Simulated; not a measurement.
# Ga2O3 (R-3c):In_Ga, thermodynamic levels from a 80-atom cell, part 2 of 2

Aim: at which Fermi levels does In_Ga in Ga2O3 (R-3c) change its charge? The model is a cell of 80 host atoms with 1 Ga taken out and 1 In put in.

Place-levels on PBEsol runs: charge-transition levels and formation energies with image-charge correction and potential alignment at the atomic sites; PAW set soft_1.

So far. Step 3 (Levels against the band edges, PBEsol): Under PBEsol the gap is 2.70 eV, (+1/0) 0.00 (with band filling), (0/−1) 2.71 (outside the gap) (with band filling) eV.

**3. Levels against the band edges, PBEsol (continued)**

Levels between the charges placed, in eV above the valence top:

```
        gap (eV)  (+1/0)  (0/−1)
PBEsol      2.70    0.00    2.71
```

Corrections by state:

```
charge  moment (μB)  image terms and alignment (eV)  band filling (eV)                                  ε used  over the lowest of its charge, as the program ranks them, band filling apart (eV)
    +1          1.0                           0.236             -0.158  principal values (13.08, 13.08, 18.82)                                                                              0.000
     0          0.0                           0.000                  -                                       -                                                                              0.000
    −1          1.0                          -0.032             -1.351  principal values (13.08, 13.08, 18.82)                                                                              0.000
```

The charged structures listed were also run neutral, and place-levels reads from each pair, by the potential or the spins, how wide the charge is by which they differ; that can be the carrier of either run.

```
charge  rms radius (Å)  spread where it is widest against the cell (Å)  wide from (Å)  reading
    +1             4.3                                            2.49           1.43     wide
    −1             6.0                                            3.48           1.43     wide
```

The neutral runs of these pairs need not share the spin of the lowest neutral state, and very wide values only mean spread over the cell.

From the program's caveats on the states, each cut to its opening words:

- charge +1 (1 μB): it parts from the run at its places by a charge that spreads by about 2.5 Å along one vector (1.4 Å or more is wide), by its potential at epsilon [4.48, 4.48, [...]
- charge +1 (1 μB): a band-filling correction moves a carrier to the host's band edge, which changes its energy by -0.158 eV
- charge −1 (1 μB): it parts from the run at its places by a charge that spreads by about 3.5 Å along one vector (1.4 Å or more is wide), by its potential at epsilon [4.48, 4.48, [...]
- charge −1 (1 μB): a band-filling correction moves a carrier to the host's band edge, which changes its energy by -1.351 eV
- charge −1 (1 μB): its moments are held at its close (magnetization.spin_locking), by a field of 0.520 eV a Bohr magneton, and its energy and levels are of the state that this [...]

The host's formation energy from the elements is -1.922 eV per atom; it sets how far the chemical potentials can move.

Formation energies (eV), Ga-rich (Δμ(Ga) = 0.00 eV, Δμ(O) = -3.20 eV, Δμ(In) = 0.00 eV):

```
charge  Fermi level at the valence top  at the conduction bottom
    +1                            1.25                      3.95
     0                            1.25                      1.25
    −1                            3.96                      1.26
```

Formation energies (eV), O-rich (Δμ(O) = 0.00 eV, Δμ(Ga) = -4.81 eV, Δμ(In) = 0.00 eV):

```
charge  Fermi level at the valence top  at the conduction bottom
    +1                           -3.55                     -0.85
     0                           -3.55                     -3.55
    −1                           -0.85                     -3.55
```

**4. place-levels, r2SCAN**

r2SCAN on the same structure is run to see how far the result rests on the functional, though not on the errors that semilocal functionals share; the sampling changes too, to one point at (¼, ¼, ¼), so differences hold both changes.

qm1_M1.r2scan/input.yaml

```yaml
crystal:
  checkpoint: "../qm1_M1.relax.run"
  host: checkpoint
total_charge: -1
basis:
  ecutwfc: 500
  xc_grid: 2
hamiltonian:
  xc: r2scan
  pseudopotentials: { kind: paw, paw: { folder: soft_1 } }
kpoints:
  mp_grid: { grid: [1, 1, 1], shift: [0.25, 0.25, 0.25] }
magnetization:
  spin_polarized: true
  initial_magnetization: 1
  spin_locking: { lock_magnetization: hard }
scf:
  occupations: { method: fermi_dirac, width: 0.01 }
  max_iter: 60
output:
  forces: true
  eigenvalues: true
  charged_corrections:
    epsilon: [4.48, 4.48, 4.34]
    static_epsilon: [13.08, 13.08, 18.82]
    defect_position: [0.572138, 0.572138, 0.572138]
  eigenstates: { localisation: true }
  populations: true
  efg: {}
  band_densities: [{ bands: [v1, v1] }, { bands: [c1, c1] }]
  write_density: true
  write_potential: true
  volumetric_format: npy
checkpoint:
  write: "../qm1_M1.r2scan.run"
  compress: false
  write_wavefunctions: false
  write_every: 100000
```

Wall time 2.7 min (4 threads of Arm Neoverse V1, shared host); peak memory 4.6 GiB.

levels.r2scan.yaml

```yaml
host:
  run: host.r2scan.run
states: [qm1_M1.r2scan.run, q0.r2scan.run, qp1_M1.r2scan.run]
geometry_from:
  qm1_M1.r2scan.run: qm1_M1.relax.run
  q0.r2scan.run: q0.relax.run
  qp1_M1.r2scan.run: qp1_M1.relax_smeared.run
  host.r2scan.run: host.relax.run
chemical_potentials:
  Ga:
    energy: -3790.270342
    dataset: <sha256 of the dataset>
  In:
    energy: -5611.882005
    dataset: <sha256 of the dataset>
```

The run is started by

```sh
dft place-levels levels.r2scan.yaml -- --threads 4 --pin off --max-ram 15073MiB
```

Numbers of over 12 decimals in the logs are rounded to 6 here.

The program printed:

```text
(+1/0) 0.001 eV beneath the valence edge (-0.176 eV without the band-filling correction), in the valence band
[...]
formation energy of charge +1: +1.098 eV with the Fermi level at the valence edge
formation energy of charge 0: +1.097 eV with the Fermi level at the valence edge
formation energy of charge -1: +4.588 eV with the Fermi level at the valence edge
  edges by r2scan, gap 3.472 eV; the host is sampled to repeats of 10.00 Å
[... the lines on each state left out ...]
```

The job ended after 0.23 s (4 threads).

Under r2SCAN the gap is 3.47 eV, (+1/0) 0.00 (with band filling), (0/−1) 3.49 (outside the gap) (with band filling) eV; the stage before (PBEsol, at other k-points) gave a gap of 2.70 eV and levels within 0.79 eV of these.

**5. What a wrong or other choice does**

In this try the input is made faulty on purpose, to show what that does.

Another version of the file is tried.

levels.try0.yaml is levels.point.yaml with these lines changed:

```diff
-  run: host.point.run
+  run: qm1_M1.point.run
```

The run is started by

```sh
dft place-levels levels.try0.yaml -- --threads 4 --pin off --max-ram 15073MiB
```

The program printed:

```text
Error: geometry_from (host.point.run): no state or end of a change is of that run, nor, for geometry_from, the host
```

It took 0.01 s on 4 threads of Arm Neoverse V1, shared host.

The change: a defect cell named as host.

The command refused this file.

**6. Side by side**

Levels between neighbouring charges, in eV above each run's own valence top:

```
                                        gap (eV)  (+1/0)  (0/−1)  CPU time a state at this stage (restarts are quicker than cold starts)
            PBEsol, 2×2×2 shifted mesh      2.70    0.00    2.71                                                                  18 min
r2SCAN on PBEsol structures, (¼, ¼, ¼)      3.47    0.00    3.49                                                                 9.3 min
```

**7. Summary of results**

| Property | Result |
| --- | --- |
| gap of the host | 2.70 eV (PBEsol) |
| level (plus 1/0) | 0.00 eV above the valence top (-0.16 eV above the valence top without the band-filling term) |
| level (0/minus 1) | 2.71 eV above the valence top, past the conduction bottom (4.06 eV above the valence top without the band-filling term) |
| lowest of the charges placed, just above the valence top (0.02 eV) | 0 |
| lowest of the charges placed, just below the conduction bottom (0.02 eV) | 0 |
| lowest formation energy at mid-gap of the charges run, Ga-rich | 1.25 eV |
| lowest formation energy at mid-gap of the charges run, O-rich | -3.55 eV |

What this shows: Of the charges placed (−1, 0 and +1), 0 is the lowest from 0.02 eV above the valence top to 0.02 eV below the conduction bottom, a gap of 2.70 eV. States placed: +1 at 1 μB; 0 at 0 μB; −1 at 1 μB. Other spin states or structures, where not listed, weren't placed. The program finds carriers beyond a band edge of the host and adds a band-filling term at charge −1 (-1.35 eV) and +1 (-0.16 eV); steps to such a charge show no bound level, and a defect level inside a band would be read the same way. In is taken at its element; compounds, which aren't counted here, bound the chemical potentials and would shift these formation energies. The lowest formation energy (O-rich) is negative across the gap, so the defect would form by itself: these chemical potentials lie beyond what competing compounds allow, or the host is unstable against it. What this leaves open: PBEsol makes the gap too small and tends to spread out bound carriers; where a gas molecule sets a chemical potential or the host's formation energy, its binding is uncorrected; spin–orbit coupling, which can matter with heavy atoms, is left out.

[Logs are printed without paths, hosts, clocks, repeated set-up lines and the standing remarks that a program may print on its own settings, such as how far it seeks lower states.]

[Hosts, paths, dates, database ids (printed as entryN), source tags and the programs' standing remarks are cut or masked in the printed files.]

[Where a table of states has a column of steps, it counts the stored structures, which are thinned; the runs took as many ionic steps or more.]

[A defect's name tells the site on which it was built; relaxed atoms can leave that site.]

[For some hosts the program warned that the k-mesh of the response run may be too coarse for force constants and the static dielectric constant; such warnings are not shown here.]
